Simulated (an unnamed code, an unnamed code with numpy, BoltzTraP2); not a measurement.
# Carriers in NaCrO2, part 5 of 5

Aim: where do the bands of NaCrO2 have their extrema, how heavy are electrons and holes, and what Seebeck coefficient follows?

unnamed code; DFT LDA+U, scalar-relativistic, plane waves, PAW.

So far. Step 5 (Band mesh and path): No band crosses the Fermi level on this path. Step 8 (Curvature at the band edges): The refined gap is 2.682 eV, 81 meV under the value on the ground-state mesh, which misses an extremum.

## Step 10: The same bands in BoltzTraP2

BoltzTraP2 reads the same dense bands, as an independent check.

This step: DFT LDA+U, scalar-relativistic, plane waves, PAW; rigid bands, constant relaxation time (BoltzTraP2 26.3.1).

Started as:

```sh
> btp2 -vv -n 2 interpolate -m 5 -e -0.12 -E 0.12 boltztrap.boltztrap
> btp2 -vv -n 2 integrate interpolation.bt2 250:800:250
```

Numbers of over 12 decimals in the logs are rounded to 6 here.

Output:

```text
[... loader messages cut ...]
INFO    │ successfully loaded a VASP calculation
INFO    │ Fermi energy: 0.409100
INFO    │ Number of independent second-order linear response tensors: 2
INFO    │ Nvalence (before BANDANA) = 35.0
INFO    │ BANDANA output
INFO    │ 13 0.210160 0.289465 True
INFO    │ 14 0.227597 0.289970 True
INFO    │ 15 0.247955 0.306604 True
INFO    │ 16 0.291590 0.319674 True
INFO    │ 17 0.306268 0.342628 True
INFO    │ 18 0.335118 0.359550 True
INFO    │ 19 0.458651 0.499231 True
INFO    │ 20 0.479826 0.499231 True
INFO    │ 21 0.519713 0.708210 True
INFO    │ 41 0.231847 0.301986 True
INFO    │ 42 0.250296 0.309640 True
INFO    │ 43 0.259438 0.309640 True
INFO    │ 44 0.473319 0.509300 True
INFO    │ 45 0.498806 0.533855 True
INFO    │ 46 0.519422 0.535580 True
INFO    │ Nvalence (after BANDANA chops off low and high lying bands) = 9.0
INFO    │ there are 580 irreducible k points in the input
INFO    │ 2900 irreducible k points have been requested
INFO    │ 12 unique rotations
INFO    │ 34800 total k points in the sphere
INFO    │ 3056 irreducible k points have been generated
INFO    │ the interpolation took 0.693 s
INFO    │ about to save the results to <dir>
INFO    │ saving the results took 0.175 s
INFO    │ successfully loaded a BT2 calculation
INFO    │ Fermi energy: 0.409100
INFO    │ sucessfully loaded interpolation.bt2
INFO    │ rebuilding the bands took 1.19 s
INFO    │ computing the DOS took 1.38 s
INFO    │ smoothing the DOS t
```

The job ended after 7.4 s (2 threads of AMD EPYC 9B45 (Zen 5), shared host; peak memory 0.96 GiB; 8.5 s of CPU time).

Resolved: 1.6 or more steps of the interpolation mesh to the thermal or Fermi wavevector, and some 400 points in the thermal shell; interpolated between the rows of .condtens and .halltens to the stated doping; y agrees with x. Transport, by row:

```
T (K)  doping (cm^-3, + holes)  mu - E_VBM (eV)  S x (uV/K)  S z (uV/K)  sigma/tau x (1/(Ω m s))  sigma/tau z (1/(Ω m s))  kappa_e/tau x (W/(m K s))  kappa_e/tau z (W/(m K s))  R_H xyz, B along z (cm³/C)  resolved by the mesh
  250                 -1.00e21            2.826       -59.2       -60.6                  2.53e19                  1.59e19                    1.42e14                    9.04e13                    -0.00528                   yes
  250                 -3.00e20            2.747      -114.6      -113.8                  8.56e18                  5.40e18                    4.46e13                    2.83e13                     -0.0186                   yes
  250                 -1.00e20            2.703      -188.6      -187.6                  2.96e18                  1.88e18                    1.45e13                    9.15e12                     -0.0566                   yes
  250                 -3.00e19            2.669      -283.3      -282.4                  8.97e17                  5.70e17                    4.26e12                    2.69e12                       -0.19                   yes
  250                 -1.00e19            2.643      -375.1      -374.3                  3.00e17                  1.91e17                    1.41e12                    8.91e11                      -0.573                   yes
  250                 -1.00e18            2.592      -572.1      -571.3                  3.00e16                  1.91e16                    1.40e11                    8.86e10                       -5.74                   yes
  250                  1.00e18            0.125       680.3       686.2                  9.02e15                  8.68e15                    3.30e10                    3.24e10                        2.18                   yes
  250                  1.00e19           0.0751         482       487.9                  9.01e16                  8.68e16                    3.32e11                    3.26e11                       0.218                   yes
  250                  3.00e19           0.0509       387.6       393.3                  2.70e17                  2.60e17                    1.00e12                    9.82e11                      0.0724                   yes
  250                  1.00e20           0.0229       284.5       289.8                  8.95e17                  8.68e17                    3.38e12                    3.34e12                      0.0217                   yes
  250                  3.00e20          -0.0068       191.6       196.4                  2.65e18                  2.60e18                    1.06e13                    1.05e13                     0.00724                   yes
  250                  1.00e21          -0.0558        95.8        99.8                  8.45e18                  8.55e18                    3.97e13                    3.98e13                     0.00245                   yes
  500                 -1.00e21            2.812      -108.6      -108.8                  2.35e19                  1.48e19                    2.30e14                    1.42e14                    -0.00514                   yes
  500                 -3.00e20            2.721      -188.6      -188.6                  7.83e18                  4.94e18                    7.22e13                    4.54e13                     -0.0182                   yes
  500                 -1.00e20             2.66      -274.7      -274.4                  2.70e18                  1.70e18                    2.41e13                    1.52e13                     -0.0554                   yes
  500                 -3.00e19            2.603      -375.1      -374.8                  8.18e17                  5.17e17                    7.23e12                    4.57e12                      -0.186                   yes
  500                 -1.00e19            2.555      -468.8      -468.5                  2.74e17                  1.73e17                    2.41e12                    1.52e12                      -0.557                   yes
  500                 -1.00e18            2.455      -666.7      -666.4                  2.74e16                  1.73e16                    2.40e11                    1.52e11                       -5.58                   yes
  500                  1.00e18           0.2849       747.6       745.4                  8.38e15                  8.29e15                    6.64e10                    5.48e10                        2.67                   yes
  500                  1.00e19           0.1855       549.3         547                  8.38e16                  8.29e16                    6.68e11                    5.49e11                       0.268                   yes
  500                  3.00e19           0.1376       454.7       452.3                  2.51e17                  2.48e17                    2.01e12                    1.65e12                      0.0894                   yes
  500                  1.00e20            0.084       351.3       348.6                  8.34e17                  8.27e17                    6.77e12                    5.54e12                      0.0271                   yes
  500                  3.00e20           0.0313       257.8         254                  2.48e18                  2.46e18                    2.09e13                    1.69e13                     0.00929                   yes
  500                  1.00e21          -0.0399       159.7       151.5                  8.01e18                  7.98e18                    7.59e13                    5.91e13                     0.00313                   yes
  750                 -1.00e21            2.787      -148.1      -143.5                  2.14e19                  1.34e19                    2.87e14                    1.59e14                      -0.005                   yes
  750                 -3.00e20            2.679      -237.8      -234.9                  7.02e18                  4.41e18                    8.95e13                    5.13e13                     -0.0177                   yes
  750                 -1.00e20            2.599      -327.7      -325.2                  2.40e18                  1.51e18                    3.01e13                    1.74e13                     -0.0539                   yes
  750                 -3.00e19            2.517      -429.7      -427.3                  7.29e17                  4.59e17                    9.05e12                    5.26e12                      -0.181                   yes
  750                 -1.00e19            2.445      -523.9      -521.5                  2.44e17                  1.53e17                    3.02e12                    1.76e12                      -0.542                   yes
  750                 -1.00e18            2.296        -722      -719.7                  2.44e16                  1.54e16                    3.00e11                    1.76e11                       -5.43                   yes
  750                  1.00e18           0.4604       795.7         777                  7.81e15                  7.38e15                    9.57e10                    5.83e10                         3.1                   yes
  750                  1.00e19           0.3114       597.5       578.5                  7.81e16                  7.38e16                    9.66e11                    5.83e11                       0.311                   yes
  750                  3.00e19           0.2399         503       483.9                  2.34e17                  2.21e17                    2.90e12                    1.75e12                       0.104                   yes
  750                  1.00e20           0.1606       399.7       380.1                  7.79e17                  7.34e17                    9.72e12                    5.84e12                      0.0313                   yes
  750                  3.00e20           0.0851       306.3       285.3                  2.32e18                  2.18e18                    2.95e13                    1.75e13                      0.0106                   yes
  750                  1.00e21          -0.0085       207.8       181.6                  7.53e18                  6.93e18                    1.01e14                    5.78e13                     0.00339                   yes
```

## Step 11: Summary of results

| Property | Result |
| --- | --- |
| gap | 2.682 eV, indirect |
| valence-band maximum | k = (0.39, 0.39, 0.55) |
| conduction-band minimum | k = (0.25, 0.25, 0.51) |
| electron masses (mₑ) | 0.674, 1.21, 1.36 |
| electron valleys | 6 |
| hole masses (mₑ) | 1.57, 3.6, 6.84 |
| hole valleys | 6 |
| Seebeck coefficient at 300 K, n-type 1e19 cm⁻³ (x, y, z) | -399, -399, -399 µV/K |
| Seebeck coefficient at 300 K, p-type 1e19 cm⁻³ (x, y, z) | 499, 499, 504 µV/K |

**Reading.** NaCrO2 has an indirect gap of 2.68 eV at this level, from k = (0.39, 0.39, 0.55) to k = (0.25, 0.25, 0.51), with conductivity masses of 0.98 mₑ (from the curvature) for electrons and 2.8 mₑ for holes. The conduction valley is anisotropic: its heaviest mass is 2.0 times its lightest. At 1e20 cm⁻³ and 300 K the power factor over τ is larger for electrons, by a factor of 1.4; equal relaxation times are assumed, which favours heavy bands. Between 1e17 and 1e18 cm⁻³ the Seebeck coefficient of holes falls by 198 µV/K, the (k/e) ln 10 = 198 µV/K a decade of a non-degenerate gas. At 300 K and 1e18 cm⁻³ the holes give a Lorenz number of 1.45e-8 V²/K², against 1.86e-8 for one parabolic band: bands that are flat along one direction or narrow against kT pull it down (1.49e-8 in two dimensions). Semilocal functionals usually give gaps that are too small, and light masses that are too light along with them. The magnetic state is the one reached from the typed moments and may not be the lowest. The cell carries a net moment that comes from the starting order; the ground state may order otherwise, with other bands. Heavy hole masses rest on level differences of a few meV, which the changing plane-wave count disturbs at this cutoff; they can be off by a quarter. With a net moment the two band edges can belong to opposite spins, so this gap need not be an optical one.

[Launcher and loader lines and one remark on files are left out of these logs.]

[Logs are printed without paths, hosts, clocks, repeated set-up lines and the standing remarks that a program may print on its own settings, such as how far it seeks lower states.]

[Hosts, paths, dates, database ids (printed as entryN), source tags and the programs' standing remarks are cut or masked in the printed files.]
